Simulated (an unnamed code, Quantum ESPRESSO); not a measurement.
# AlN (Fm-3m): from the cell to the phonon bands, part 2 of 4

Wanted: phonon bands, density of states and zone-centre response of AlN (Fm-3m).

Quantum ESPRESSO 7.5; DFT LDA, scalar-relativistic, plane waves, GBRV ultrasoft pseudopotentials.

So far. Step 2 (A first look): A gap of 4.2 eV opens on this mesh, so the crystal is taken as an insulator; the start stands at -9.8 GPa. Step 4 (Ground state): The cell stands at 0.033 GPa, close enough for phonons. The relaxed cell has a = 4.018 Å (conventional setting).

**5. Linear response on the mesh**

Linear response treats each wavevector in the unit cell, with no supercell; the 4×4×4 mesh fixes the range of the force constants to be had.

ph.in

```
phonons
&INPUTPH
  prefix = 'x'
  outdir = './tmp'
  fildyn = 'x.dyn'
  tr2_ph = 1.0d-18
  epsil  = .true.
  ldisp  = .true.
  nq1    = 4
  nq2    = 4
  nq3    = 4
/
```

Run with:

```bash
OMP_NUM_THREADS=1 mpirun -n 2 ph.x -nk 2 -in ph.in > ph.out
```

Numbers of over 12 decimals in the logs are rounded to 6 here.

The program printed:

```text
[banners, grids, parts of the stress and lines that vanish by symmetry left out]
[banner, memory and clock lines left out]
Program PHONON v.7.5

[...]
Exchange-correlation= PZ
                           (   1   1   0   0   0   0   0)
[...]
(   8 q-points):
[...]
kinetic-energy cut-off    =      45.0000  Ry
     charge density cut-off    =     270.0000  Ry
     convergence threshold     =      1.0E-18
[...]
Exchange-correlation= PZ
                           (   1   1   0   0   0   0   0)
[...]
q = (   0.0000000   0.0000000   0.0000000 )
     49 Sym.Ops. (with q -> -q+G )
     G cutoff =  394.2089  (   8099 G-vectors)     FFT grid: ( 30, 30, 30)
     G cutoff =  262.8060  (   4477 G-vectors)  smooth grid: ( 24, 24, 24)
     number of k points=    29
[...]
Mode symmetry, O_h (m-3m)  point group:
[...]
Dielectric constant
[...]
End of electric fields calculation
          Dielectric constant in cartesian axis
          (       5.108838887      -0.000000000      -0.000000000 )
          (      -0.000000000       5.108838887       0.000000000 )
          (      -0.000000000       0.000000000       5.108838887 )
          Effective charges (d Force / dE) in cartesian axis without acoustic sum rule applied (asr)
           atom    1  Al    Mean Z*:        2.96004
      Ex  (        2.96004        0.00000       -0.00000 )
      Ey  (        0.00000        2.96004        0.00000 )
      Ez  (       -0.00000        0.00000        2.96004 )
           atom    2  N     Mean Z*:       -2.97292
      Ex  (       -2.97292        0.00000       -0.00000 )
      Ey  (        0.00000       -2.97292       -0.00000 )
      Ez  (       -0.00000       -0.00000       -2.97292 )
          Effective charges Sum: Mean:       -0.01288
[...]
Effective charges (d Force / dE) in cartesian axis with asr applied:
           atom    1  Al    Mean Z*:        2.96648
[...]
atom    2  N     Mean Z*:       -2.96648
[...]
Representation #   1 modes #   1   2   3
[...]
End of self-consistent calculation
     Convergence has been achieved
     Representation #   2 modes #   4   5   6
[...]
End of self-consistent calculation
     Convergence has been achieved
[...]
Dielectric constant in cartesian axis
          (       5.108838887      -0.000000000      -0.000000000 )
          (      -0.000000000       5.108838887       0.000000000 )
          (      -0.000000000       0.000000000       5.108838887 )
          Effective charges (d Force / dE) in cartesian axis without acoustic sum rule applied (asr)
           atom    1  Al    Mean Z*:        2.96004
      Ex  (        2.96004        0.00000       -0.00000 )
      Ey  (        0.00000        2.96004        0.00000 )
      Ez  (       -0.00000        0.00000        2.96004 )
           atom    2  N     Mean Z*:       -2.97292
      Ex  (       -2.97292        0.00000       -0.00000 )
      Ey  (        0.00000       -2.97292       -0.00000 )
      Ez  (       -0.00000       -0.00000       -2.97292 )
          Effective charges Sum: Mean:       -0.01288
[...]
Effective charges (d Force / dE) in cartesian axis with asr applied:
           atom    1  Al    Mean Z*:        2.96648
[...]
atom    2  N     Mean Z*:       -2.96648
[...]
Effective charges (d P / du) in cartesian axis
[...]
q = (    0.000000000   0.000000000   0.000000000 )
[...]
freq (    1) =      -0.192352 [THz] =      -6.416169 [cm-1]
     freq (    2) =      -0.192352 [THz] =      -6.416169 [cm-1]
     freq (    3) =      -0.192352 [THz] =      -6.416169 [cm-1]
     freq (    4) =      14.283985 [THz] =     476.462454 [cm-1]
     freq (    5) =      14.283985 [THz] =     476.462454 [cm-1]
     freq (    6) =      14.283985 [THz] =     476.462454 [cm-1]
[...]
Mode symmetry, O_h (m-3m)  point group:
     freq (   1-   3) =         -6.4  [cm-1]   --> T_1u G_15  G_4- I
     freq (   4-   6) =        476.5  [cm-1]   --> T_1u G_15  G_4- I
[...]
Mode symmetry, C_3v (3m)   point group:
[...]
Representation #   1 mode #   1
[...]
End of self-consistent calculation
     Convergence has been achieved
     Representation #   2 mode #   2
[...]
End of self-consistent calculation
     Convergence has been achieved
     Representation #   3 modes #   3   4
[...]
Convergence has been achieved
     Representation #   4 modes #   5   6
[...]
Convergence has been achieved
[...]
q = (   -0.250000000   0.250000000  -0.250000000 )
[...]
freq (    1) =       6.579127 [THz] =     219.456058 [cm-1]
     freq (    2) =       6.579127 [THz] =     219.456058 [cm-1]
     freq (    3) =      13.001772 [THz] =     433.692422 [cm-1]
     freq (    4) =      14.239375 [THz] =     474.974423 [cm-1]
     freq (    5) =      14.239375 [THz] =     474.974423 [cm-1]
     freq (    6) =      25.737168 [THz] =     858.499526 [cm-1]
[...]
Mode symmetry, C_3v (3m)   point group:
     freq (   1-   2) =        219.5  [cm-1]   --> E    L_3
     freq (   3-   3) =        433.7  [cm-1]   --> A_1  L_1
     freq (   4-   5) =        475.0  [cm-1]   --> E    L_3
     freq (   6-   6) =        858.5  [cm-1]   --> A_1  L_1
[...]
Mode symmetry, D_3d (-3m)  point group:
[...]
Representation #   1 mode #   1
[...]
Convergence has been achieved
     Representation #   2 modes #   2   3
[...]
Convergence has been achieved
     Representation #   3 mode #   4
[...]
Convergence has been achieved
     Representation #   4 modes #   5   6
[...]
Convergence has been achieved
[...]
q = (    0.500000000  -0.500000000   0.500000000 )
[...]
freq (    1) =       9.294360 [THz] =     310.026479 [cm-1]
     freq (    2) =       9.294360 [THz] =     310.026479 [cm-1]
[...]
Mode symmetry, D_3d (-3m)  point group:
     freq (   1-   2) =        310.0  [cm-1]   --> E_g  L_3
     freq (   3-   4) =        458.4  [cm-1]   --> E_u  L_3'
     freq (   5-   5) =        685.8  [cm-1]   --> A_1g L_1
     freq (   6-   6) =        761.7  [cm-1]   --> A_2u L_2'
[...]
Mode symmetry, C_4v (4mm)  point group:
[...]
Convergence has been achieved
[...]
Convergence has been achieved
[...]
Convergence has been achieved
[...]
Convergence has been achieved
[...]
q = (    0.000000000   0.500000000   0.000000000 )
[...]
Mode symmetry, C_4v (4mm)  point group:
     freq (   1-   2) =        272.3  [cm-1]   --> E    G_5 D_5
     freq (   3-   3) =        390.3  [cm-1]   --> A_1  G_1 D_1
     freq (   4-   5) =        532.9  [cm-1]   --> E    G_5 D_5
     freq (   6-   6) =        788.2  [cm-1]   --> A_1  G_1 D_1
[...]
Mode symmetry, C_s (m)     point group:
[...]
q = (    0.750000000  -0.250000000   0.750000000 )
[...]
Mode symmetry, C_s (m)     point group:
     freq (   1-   1) =        321.6  [cm-1]   --> A''
     freq (   2-   2) =        371.3  [cm-1]   --> A'
     freq (   3-   3) =        518.9  [cm-1]   --> A'
     freq (   4-   4) =        530.9  [cm-1]   --> A''
     freq (   5-   5) =        608.7  [cm-1]   --> A'
     freq (   6-   6) =        736.6  [cm-1]   --> A'
[...]
Mode symmetry, C_2v (mm2)  point group:
[...]
q = (    0.500000000   0.000000000   0.500000000 )
[...]
Mode symmetry, C_2v (mm2)  point group:
     freq (   1-   1) =        293.6  [cm-1]   --> B_1  D_3  S_3
     freq (   2-   2) =        377.4  [cm-1]   --> B_2  D_4  S_4
     freq (   3-   3) =        479.0  [cm-1]   --> B_1  D_3  S_3
     freq (   4-   4) =        510.5  [cm-1]   --> A_1  D_1  S_1
     freq (   5-   5) =        614.2  [cm-1]   --> B_2  D_4  S_4
     freq (   6-   6) =        764.2  [cm-1]   --> A_1  D_1  S_1
[...]
Mode symmetry, D_4h(4/mmm) point group:
[...]
Convergence has been achieved
[...]
Convergence has been achieved
[...]
Convergence has been achieved
[...]
Convergence has been achieved
[...]
q = (    0.000000000  -1.000000000   0.000000000 )
[...]
freq (    5) =      17.370270 [THz] =     579.409847 [cm-1]
     freq (    6) =      21.850052 [THz] =     728.839279 [cm-1]
[...]
Mode symmetry, D_4h(4/mmm) point group:
     freq (   1-   2) =        332.5  [cm-1]   --> E_u  X_5' M_5'
     freq (   3-   3) =        475.7  [cm-1]   --> A_2u X_4' M_4'
     freq (   4-   5) =        579.4  [cm-1]   --> E_u  X_5' M_5'
     freq (   6-   6) =        728.8  [cm-1]   --> A_2u X_4' M_4'
[...]
Mode symmetry, D_2d (-42m) point group:
[...]
Representation #   1 mode #   1
[...]
Convergence has been achieved
     Representation #   2 mode #   2
[...]
Convergence has been achieved
     Representation #   3 modes #   3   4
[...]
End of self-consistent calculation
     Convergence has been achieved
     Representation #   4 modes #   5   6
[...]
End of self-consistent calculation
     Convergence has been achieved
[...]
q = (   -0.500000000  -1.000000000   0.000000000 )
[...]
freq (    1) =      11.893717 [THz] =     396.731702 [cm-1]
     freq (    2) =      12.737342 [THz] =     424.872001 [cm-1]
     freq (    3) =      12.737342 [THz] =     424.872001 [cm-1]
     freq (    4) =      18.206620 [THz] =     607.307468 [cm-1]
     freq (    5) =      20.119394 [THz] =     671.110734 [cm-1]
     freq (    6) =      20.119394 [THz] =     671.110734 [cm-1]
[...]
Mode symmetry, D_2d (-42m) point group:
     freq (   1-   1) =        396.7  [cm-1]   --> A_1  X_1  W_1
     freq (   2-   3) =        424.9  [cm-1]   --> E    X_5  W_3
     freq (   4-   4) =        607.3  [cm-1]   --> B_2  X_3  W_2
     freq (   5-   6) =        671.1  [cm-1]   --> E    X_5  W_3
```

Read from the output:

```yaml
miss_of_the_charge_sum_rule: 0.01288 e
largest_acoustic_frequency_at_the_zone_centre_before_the_sum_rule: -6.42 cm⁻¹
highest_optical_zone_centre_mode_no_lo_to_term: 476.5 cm⁻¹
lowest_optical_zone_centre_mode: 476.5 cm⁻¹
mean_high_frequency_dielectric_constant: 5.109
largest_born_charge_in_size_third_of_the_trace: 2.973 e
lowest_mode_on_the_q_mesh_acoustic_ones_at_the_zone_centre_apart: 219.5 cm⁻¹
```

Frequencies (cm⁻¹) at each irreducible wavevector; negative means imaginary. Frequencies by wavevector:

```tsv
q (fractions)	star	mode 1	mode 2	mode 3	mode 4	mode 5	mode 6
0 0 0	1	-6.42	-6.42	-6.42	476.5	476.5	476.5
0 0 0.25	8	219.5	219.5	433.7	475	475	858.5
0 0 -0.5	4	310	310	458.4	458.4	685.8	761.7
0 0.25 0.25	6	272.3	272.3	390.3	532.9	532.9	788.2
0 0.25 -0.5	24	321.6	371.3	518.9	530.9	608.7	736.6
0 0.25 -0.25	12	293.6	377.4	479	510.5	614.2	764.1
0 -0.5 -0.5	3	332.5	332.5	475.7	579.4	579.4	728.8
0.25 -0.5 -0.25	6	396.7	424.9	424.9	607.3	671.1	671.1
```

Optical modes; normalised displacements of the dynamical-matrix file. Modes at Γ, with each element's share of the kinetic energy:

```tsv
mode	frequency (cm⁻¹)	symmetry	Al %	N %
1	476.5	T1u	34	66
2	476.5	T1u	34	66
3	476.5	T1u	34	66
```

Displacements in mode 2 (476.5 cm⁻¹), the largest set to 1:
```
Al1 -0.52  0.17 -0.22
N2   1.00 -0.33  0.43
```

Born charge (rows field, columns displacement), before the sum rule (e), principal values of the symmetric part by kind of site:

```tsv
atom	atoms with these values	low	middle	high	mean
Al1	1	2.96	2.96	2.96	2.96
N2	1	-2.97	-2.97	-2.97	-2.97
```

In full for N2:

```
-2.97  0.00  0.00
 0.00 -2.97  0.00
 0.00  0.00 -2.97
```

High-frequency dielectric tensor:

```
5.11 0.00 0.00
0.00 5.11 0.00
0.00 0.00 5.11
```

The acoustic modes at Γ come out as far as 6.4 cm⁻¹ from zero, where they should vanish, a small numerical error; the Born charges miss their sum rule by 0.013 e, which is good.

**6. Fourier transform to real space**

The dynamical matrices of the mesh are Fourier-transformed to force constants in real space, after the long-range dipole part is taken out.

q2r.in

```
&INPUT
  fildyn = 'x.dyn'
  zasr   = 'simple'
  flfrc  = 'x.fc'
/
```

Run with:

```bash
q2r.x < q2r.in > q2r.out
```

The program printed:

```text
[banners, grids, parts of the stress and lines that vanish by symmetry left out]
[banner, memory and clock lines left out]
Program Q2R v.7.5

  reading grid info from file x.dyn0

  reading force constants from file x.dyn1
 macroscopic fields = T
   5.10884  -0.00000  -0.00000
  -0.00000   5.10884   0.00000
[...]
na=            1
[...]
na=            2
[...]
0.00000  -2.97292  -0.00000
  -0.00000  -0.00000  -2.97292
  alpha Ewald:    1.460033
  nqs=            1
 q=   0.00000000  0.00000000  0.00000000
  reading force constants from file x.dyn2
  alpha Ewald:    1.460033
  nqs=            8
 q=  -0.25000000  0.25000000 -0.25000000
[...]
reading force constants from file x.dyn7
  alpha Ewald:    1.460033
  nqs=            3
[...]
reading force constants from file x.dyn8
  alpha Ewald:    1.460033
  nqs=            6
[...]
q=  -1.00000000 -0.50000000  0.00000000
 q=   0.00000000 -0.50000000 -1.00000000

      q-space grid ok, #points =   64

      fft-check success (sum of imaginary terms < 10^-12)
```

**7. Dispersion**

From the force constants any wavevector is cheap; points of the mesh come back as solved, but for the sum rule and, in polar crystals, the LO-TO term at Γ; the rest is interpolation.

matdyn.in

```
&INPUT
  asr              = 'simple'
  flfrc            = 'x.fc'
  flfrq            = 'x.freq'
  flvec            = 'x.modes'
  q_in_band_form   = .true.
  q_in_cryst_coord = .true.
/
8
  0.0000000   0.0000000   0.0000000  12  ! GAMMA
  0.0000000   0.5000000   0.5000000  12  ! X
  0.0000000   0.6250000   0.3750000   1  ! U
 -0.3750000   0.3750000   0.0000000  12  ! K
  0.0000000   0.0000000   0.0000000  12  ! GAMMA
  0.0000000   0.5000000   0.0000000  12  ! L
 -0.2500000   0.5000000   0.2500000  12  ! W
  0.0000000   0.5000000   0.5000000   1  ! X
```

Run with:

```bash
matdyn.x -in matdyn.in > matdyn.out
```

The program printed:

```text
[banner, memory and clock lines left out]
Program MATDYN v.7.5

 mass for atomic type   1 not given; uses mass from file x.fc
 mass for atomic type   2 not given; uses mass from file x.fc
```

Read from the output:

```
lowest frequency on the path : 0 cm⁻¹
```

Matdyn.x, sum rule simple. Phonon branches along the path, in cm⁻¹:

```tsv
point	branch 1	branch 2	branch 3	branch 4	branch 5	branch 6
Γ	0	0	0	476	476	891
halfway	272	272	390	533	533	788
X	332	332	476	580	580	729
halfway	335	370	469	569	609	724
U	338	447	449	542	668	705
jump to K	338	447	449	542	668	705
halfway	237	325	449	466	556	814
Γ	0	0	0	476	476	891
halfway	220	220	434	475	475	858
L	310	310	458	458	686	762
halfway	331	370	514	550	617	737
W	397	425	425	607	671	671
halfway	367	369	463	593	607	717
X	332	332	476	580	580	729
```

The phonon branches as a text plot (rows in cm⁻¹):

```
    873 |****                     ***********
    835 |    *                   *           **
    798 |     **               **              **
    761 |       **            *                  *****
    724 |         ********  **                        **     ****
    687 |                 ***                    ***    *****
    650 |                *   *                  *   *  *** **
    613 |              **     *                      **   *****
    576 |        ********      *               *        **    ***
    538 |      **        ***    **            *      ***
    501 |  ****             ****  ***        *      ****
    464 |**      ***********  ***********************   **  *****
    427 |       *        ****               *           ****
    390 |      *        *    **  *                     * *****
    353 |     *       ******   *  *        *         ****     **
    316 |        ******     **  *         *     *******         *
    278 |    * **             ** * *          **
    241 |     *                 * *      *   *
    204 |   **                   * *       **
    167 |  **                     * *   * *
    130 |  *                       **    *
     93 | *                         *** *
     56 | *                          **
     19 |*                             *
         Γ           X  U|K            Γ         L        W     X
```

All branches are real along the path.

**8. Density of states**

Sums over the zone need many more wavevectors than were solved, so the interpolation is sampled on a dense mesh.

matdyn.in

```
&INPUT
  asr    = 'simple'
  flfrc  = 'x.fc'
  dos    = .true.
  fldos  = 'x.dos'
  nk1    = 19
  nk2    = 19
  nk3    = 19
  deltaE = 1.0
/
```

Run with:

```bash
matdyn.x -in matdyn.in > matdyn.out
```

The program printed:

```text
[banner, memory and clock lines left out]
Program MATDYN v.7.5

 mass for atomic type   1 not given; uses mass from file x.fc
 mass for atomic type   2 not given; uses mass from file x.fc
```

Read from the output:

```yaml
share_of_modes_beyond_3i_cm_minus1_on_the_dense_interpolated_mesh: 0
zero_point_energy_per_atom: 92.61 meV
heat_capacity_at_300_k: 15.85 J/(mol atoms K)
vibrational_entropy_at_300_k: 10.14 J/(mol atoms K)
```

The phonon density of states has structure finer than the step of the table below, so its rows give means over 25 cm⁻¹, whole bins alone (the curve runs from 0 to 890 cm⁻¹). Peaks (cm⁻¹: height): total 335.0: 0.0219, 475.0: 0.0289, 540.0: 0.0196, 725.0: 0.0129; Al 335.0: 0.0209, 475.0: 0.015; N 475.0: 0.0139, 540.0: 0.0136, 620.0: 0.00782, 725.0: 0.0127.

Tetrahedra. Phonon density of states against wavenumber; means over each step; values in 1/cm⁻¹/cell:

```tsv
wavenumber (cm⁻¹)	total	Al	N
25	6.5e-6	4.0e-6	5.0e-7
50	3.7e-5	2.7e-5	1.2e-5
75	1.4e-4	9.6e-5	4.6e-5
100	2.9e-4	2.0e-4	9.3e-5
125	5.1e-4	3.5e-4	1.6e-4
150	8.0e-4	5.6e-4	2.4e-4
175	0.00123	8.9e-4	3.4e-4
200	0.00185	0.00140	4.5e-4
225	0.00277	0.00218	5.9e-4
250	0.00422	0.00349	7.3e-4
275	0.00673	0.00587	8.7e-4
300	0.0125	0.0115	9.3e-4
325	0.0195	0.0186	9.0e-4
350	0.0146	0.0139	6.5e-4
375	0.00939	0.00898	4.1e-4
400	0.00708	0.00671	3.6e-4
425	0.00410	0.00369	4.1e-4
450	0.00458	0.00354	0.00103
475	0.0227	0.0112	0.0115
500	0.0209	0.00810	0.0128
525	0.0162	0.00509	0.0111
550	0.0143	0.00301	0.0113
575	0.0109	0.00122	0.00964
600	0.00802	0.00146	0.00657
625	0.00892	0.00204	0.00688
650	0.00615	9.1e-4	0.00525
675	0.00188	2.3e-4	0.00165
700	0.00410	2.5e-5	0.00408
725	0.0108	2.1e-4	0.0106
750	0.00871	6.2e-4	0.00809
775	0.00589	9.3e-4	0.00496
800	0.00396	9.5e-4	0.00301
825	0.00298	8.6e-4	0.00212
850	0.00217	7.0e-4	0.00148
875	0.00118	4.0e-4	7.8e-4
```

Harmonic thermodynamic functions per atom, summed over the density of states scaled to three modes an atom; melting is ignored. Thermodynamic functions:

```tsv
T (K)	F_vib (meV/atom)	S (J/mol-atom/K)	C_V (J/mol-atom/K)
0	92.61	0	0
50	92.6	0.051	0.206
100	92.44	0.728	2.447
200	89.79	4.823	10.26
300	82.04	10.14	15.85
400	68.88	15.18	19.03
500	50.79	19.64	20.87
600	28.35	23.55	21.99
700	2.13	27	22.71
800	-27.47	30.07	23.21
900	-60.09	32.82	23.55
1000	-95.43	35.32	23.81
```

At 300 K the heat capacity has reached 64 % of the Dulong-Petit value.

**9. Modes with the sum rule**

A rigid shift of the crystal must cost nothing, but grids and finite bases break this; the acoustic sum rule is imposed before the matrix is diagonalised again. With Born charges the intensities follow, and the static dielectric tensor.

dynmat.in

```
&INPUT
  fildyn = 'x.dyn1'
  asr    = 'simple'
  lperm  = .true.
/
```

Run with:

```bash
dynmat.x -in dynmat.in > dynmat.out
```

The program printed:

```text
[banner, memory and clock lines left out]
Program DYNMAT v.7.5

     Reading Dynamical Matrix from file x.dyn1
     ...Force constants read
     ...epsilon and Z* read
     A direction for q was not specified:TO-LO splitting will be absent

     Polarizability (A^3 units)
     multiply by 0.422010 for Clausius-Mossotti correction
         5.300738   -0.000000   -0.000000
        -0.000000    5.300738    0.000000
        -0.000000    0.000000    5.300738

     IR activities are in (D/A)^2/amu units

# mode   [cm-1]    [THz]      IR
    1      0.00    0.0000    0.0000
    2      0.00    0.0000    0.0000
    3      0.00    0.0000    0.0000
    4    476.51   14.2856   22.0192
    5    476.51   14.2856   22.0192
    6    476.51   14.2856   22.0192

Electronic dielectric permittivity tensor (relative, adimensional)
         5.108839   -0.000000   -0.000000
        -0.000000    5.108839    0.000000
        -0.000000    0.000000    5.108839

 ... with zone-center polar mode contributions
        17.866641    0.000000    0.000000
         0.000000   17.866641    0.000000
         0.000000    0.000000   17.866641
```

Read from the output:

- mean static dielectric constant: 17.87

Zone-centre frequencies as printed; negative means imaginary. Modes:

```tsv
mode	frequency (cm⁻¹)
1	0
2	0
3	0
4	476.5
5	476.5
6	476.5
```

Degenerate modes summed, no LO-TO term. Lines of the infrared spectrum (strongest = 100):

```tsv
position (cm⁻¹)	lines merged	label	IR intensity, relative
477	3	T1u	100
```

Static dielectric tensor (ions relaxed, fixed cell):

```
17.87  0.00  0.00
 0.00 17.87  0.00
 0.00  0.00 17.87
```

The rule moves no optical mode by more than 0.1 cm⁻¹.

(Continued in part 3 of 4.)

[Host names and launcher messages were left out of these logs when they were recorded.]

[Logs are printed without paths, hosts, clocks, repeated set-up lines and the standing remarks that a program may print on its own settings, such as how far it seeks lower states.]

[Hosts, paths, dates, database ids (printed as entryN), source tags and the programs' standing remarks are cut or masked in the printed files.]
